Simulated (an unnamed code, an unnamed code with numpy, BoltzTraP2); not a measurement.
# Strain and the band edges of CdTe, part 2 of 2

Aim: how do the band edges of CdTe move and split under small strains? The cell was relaxed beforehand at this level; its volume lies 9.5 % under that of the starting entry.

unnamed code; DFT LDA, scalar-relativistic, plane waves, PAW.

So far. Step 5 (Strained cell: uniform, -0.5 %): The pressure is 0.72 GPa.

## Step 10: Strained cell: along z, +0.5 %

A stretch along z gives the potentials and stresses for that axis.

The cell differs from the one that the last finished run ended in (a 4.507 → 4.524 Å, b 4.507 → 4.524 Å, c 7.428 → 7.465 Å, γ 119.8 → 120.0°).

Contents of input.yaml:

```yaml
crystal:
  lattice:
    - [2.2619565409, -3.918078387, 0.0]
    - [2.2619565409, 3.918078387, 0.0]
    - [0.0, 0.0, 7.4650851602]
  atoms:
    - { symbol: Cd, position: [0.1665014367, 0.8334985633, -0.0004348656] }
    - { symbol: Cd, position: [0.8334985633, 0.1665014367, 0.4995651344] }
    - { symbol: Te, position: [0.8331961063, 0.1668038937, 0.1254348656] }
    - { symbol: Te, position: [0.1668038937, 0.8331961063, 0.6254348656] }
kpoints:
  mp_grid: { grid: [6, 6, 4] }
hamiltonian:
  xc: lda
scf:
  occupations: { method: gaussian, width: 0.01 }
  n_extra_bands: 8
output:
  forces: true
  stress: true
  eigenvalues: true
  eigenstates: { kpoints: [[0.0, 0.0, 0.0], [0.0, 0.0, 0.0]] }
  write_potential: true
  volumetric_format: npy
relax:
  adjacent_minimum: "off"
  f_tol: 0.002
  max_steps: 30
```

The run is started by

```sh
$ dft run input.yaml --threads 2 --pin off --max-ram 5120MiB --backend cpu --events-out ev --progress --plain --runs-dir out
```

Numbers of over 12 decimals in the logs are rounded to 6 here.

Log:

```text
[...]
Crystal: 4 atoms, lattice volume = 132.319 Å³
Basis set: ecut = 420 eV, 2575 PW (Γ)
Bands: 44, of which v1, the nominal top of the filled ones, is band 36 counted from 1 (35 counted from 0)
Symmetry: 4 space group operations
[...]
k-points: 39 of 144 (time reversal used)
[...]
--- Relaxed structure (4 steps of the walk, 4 accepted, 0 SCFs on fresh bases) ---
  F+E_penalty+E_count = -29891.59927457 eV   max|allowed force component| = 2.453e-4 eV/Å
  atoms:
    - { symbol: Cd, position: [0.166636, 0.833364, -0.000964309] }
    - { symbol: Cd, position: [0.833364, 0.166636, 0.499036] }
    - { symbol: Te, position: [0.833320, 0.166680, 0.125964] }
    - { symbol: Te, position: [0.166680, 0.833320, 0.625964] }
[key lines of the parts left out:]
SCF converged after 2 iterations
Free energy (F): -29891.599275 eV
Fermi energy:    7.891194 eV
P = ⅓ Tr σ = -0.2260 GPa (-2.260 kbar)
```

Elapsed: 23 s, on 2 threads of Intel Xeon Platinum 8488C (Sapphire Rapids), shared host; peak memory 0.54 GiB; 45 s of CPU time.

From the run's Fermi level; bands 1 to 36 are filled. Levels at the listed points:

| k1 | k2 | k3 | band 34 (eV) | band 35 (eV) | band 36 (eV) | band 37 (eV) | band 38 (eV) | band 39 (eV) |
| --- | --- | --- | --- | --- | --- | --- | --- | --- |
| 0 | 0 | 0 | -0.426 | -0.3124 | -0.312 | 0.312 | 1.219 | 4.136 |
| 0 | 0 | 0 | -0.426 | -0.3124 | -0.312 | 0.312 | 1.219 | 4.136 |

## Step 11: Strained cell: along z, -0.5 %

The same strain reversed: the difference of the two runs gives the linear term.

The cell differs from the one that the last finished run ended in (c 7.465 → 7.391 Å).

input.yaml, as its differences from that of step 10:

```diff
@@ -4,3 +4,3 @@
     - [2.2619565409, 3.918078387, 0.0]
-    - [0.0, 0.0, 7.4650851602]
+    - [0.0, 0.0, 7.3908057058]
   atoms:
```

Log:

```text
[...]
Crystal: 4 atoms, lattice volume = 131.002 Å³
Basis set: ecut = 420 eV, 2539 PW (Γ)
Bands: 44, of which v1, the nominal top of the filled ones, is band 36 counted from 1 (35 counted from 0)
Symmetry: 4 space group operations
[...]
k-points: 39 of 144 (time reversal used)
[...]
--- Relaxed structure (4 steps of the walk, 4 accepted, 0 SCFs on fresh bases) ---
  F+E_penalty+E_count = -29891.59942205 eV   max|allowed force component| = 2.954e-4 eV/Å
  atoms:
    - { symbol: Cd, position: [0.166623, 0.833377, 3.963595290742855e-5] }
    - { symbol: Cd, position: [0.833377, 0.166623, 0.500040] }
    - { symbol: Te, position: [0.833309, 0.166691, 0.124960] }
    - { symbol: Te, position: [0.166691, 0.833309, 0.624960] }
[key lines of the parts left out:]
SCF converged after 2 iterations
Free energy (F): -29891.599422 eV
Fermi energy:    8.049082 eV
P = ⅓ Tr σ = 0.2433 GPa (2.433 kbar)
```

Elapsed: 23 s, on 2 threads; peak memory 0.53 GiB; 45 s of CPU time.

From the run's Fermi level; bands 1 to 36 are filled. Levels at the listed points:

| k1 | k2 | k3 | band 34 (eV) | band 35 (eV) | band 36 (eV) | band 37 (eV) | band 38 (eV) | band 39 (eV) |
| --- | --- | --- | --- | --- | --- | --- | --- | --- |
| 0 | 0 | 0 | -0.403 | -0.34 | -0.3395 | 0.3395 | 1.134 | 4.082 |
| 0 | 0 | 0 | -0.403 | -0.34 | -0.3395 | 0.3395 | 1.134 | 4.082 |

## Step 12: Deformation potentials

Levels of different cells share no zero. Differences between bands need none; single edges are taken against the potential at the nuclei and a deep semicore band.

This step: DFT LDA, scalar-relativistic, plane waves, PAW (unnamed code with numpy post-processing).

Numbers from this step:

| Item | Value |
| --- | --- |
| modulus for uniform scaling (Voigt) | 46 GPa |
| conduction volume potential | -5.956 eV, from the deepest semicore band |
| valence volume potential | -2.803 eV, from the deepest semicore band |
| longitudinal constants | 66.7, 66.8, 78.3 GPa, along x, y and z of the run's Cartesian frame, ions relaxed |
| effective acoustic potentials | 5.97, 3.45 eV, electrons and holes, as the scattering model takes them: the volume part, with a shear part where a uniaxial potential or b and d were obtained; below cubic symmetry the r.m.s. over the strain directions that were run, each counted once |
| bulk modulus | 45.9 GPa |
| volume deformation potential of the gap | -3.153 eV, dE_gap/dlnV |
| pressure coefficient of the gap | 67 meV/GPa |

Central differences at +-0.005; hydro per unit volume strain; mean over a degenerate set; potential at the nuclei: smooth potential under a Gaussian of 0.2 Å, mean over atoms; neither reference gives absolute potentials. Deformation, by row:

| strain | band | point | kx (Å⁻¹) | ky (Å⁻¹) | kz (Å⁻¹) | dE/d(strain), from the electrostatic potential at the nuclei (eV) | the same from the deepest semicore band (eV) | lowest branch less the mean (eV) | highest branch less the mean (eV) |
| --- | --- | --- | --- | --- | --- | --- | --- | --- | --- |
| hydro | conduction | Γ | 0 | 0 | 0 | -5.83 | -5.956 | - | - |
| hydro | valence | Γ | 0 | 0 | 0 | -2.677 | -2.803 | -0.025 | 0.025 |
| xx | conduction | Γ | 0 | 0 | 0 | -5.52 | -5.638 | - | - |
| xx | valence | Γ | 0 | 0 | 0 | -3.546 | -3.665 | -1.976 | 1.976 |
| yy | conduction | Γ | 0 | 0 | 0 | -5.523 | -5.641 | - | - |
| yy | valence | Γ | 0 | 0 | 0 | -3.547 | -3.665 | -1.96 | 1.96 |
| zz | conduction | Γ | 0 | 0 | 0 | -6.441 | -6.582 | - | - |
| zz | valence | Γ | 0 | 0 | 0 | -0.934 | -1.076 | -0.047 | 0.047 |

One per cent more volume, by uniform scaling, moves the gap of 0.65 eV by -32 meV.

## Step 13: Results

```json
{
  "modulus for uniform scaling (Voigt)": "46 GPa",
  "conduction volume potential": "-5.956 eV, from the deepest semicore band",
  "valence volume potential": "-2.803 eV, from the deepest semicore band",
  "longitudinal constants": "66.7, 66.8, 78.3 GPa, along x, y and z of the run's Cartesian frame, ions relaxed",
  "effective acoustic potentials": "5.97, 3.45 eV, electrons and holes, as the scattering model takes them: the volume part, with a shear part where a uniaxial potential or b and d were obtained; below cubic symmetry the r.m.s. over the strain directions that were run, each counted once",
  "bulk modulus": "45.9 GPa",
  "volume deformation potential of the gap": "-3.153 eV, dE_gap/dlnV",
  "pressure coefficient of the gap": "67 meV/GPa"
}
```

In words: The gap changes by -3.15 eV per unit of uniform volume strain, and by 67 meV per GPa of hydrostatic pressure. Uniform shrinking of the cell opens the gap. Differences between bands need no reference. Shifts of a single edge depend on the reference, and neither one used here is absolute. Spin–orbit coupling is left out, which can shift and split bands of the heavier elements. The relaxation ended in space group P6_3mc.

[Launcher and loader lines and one remark on files are left out of these logs.]

[Logs are printed without paths, hosts, clocks, repeated set-up lines and the standing remarks that a program may print on its own settings, such as how far it seeks lower states.]

[Hosts, paths, dates, database ids (printed as entryN), source tags and the programs' standing remarks are cut or masked in the printed files.]
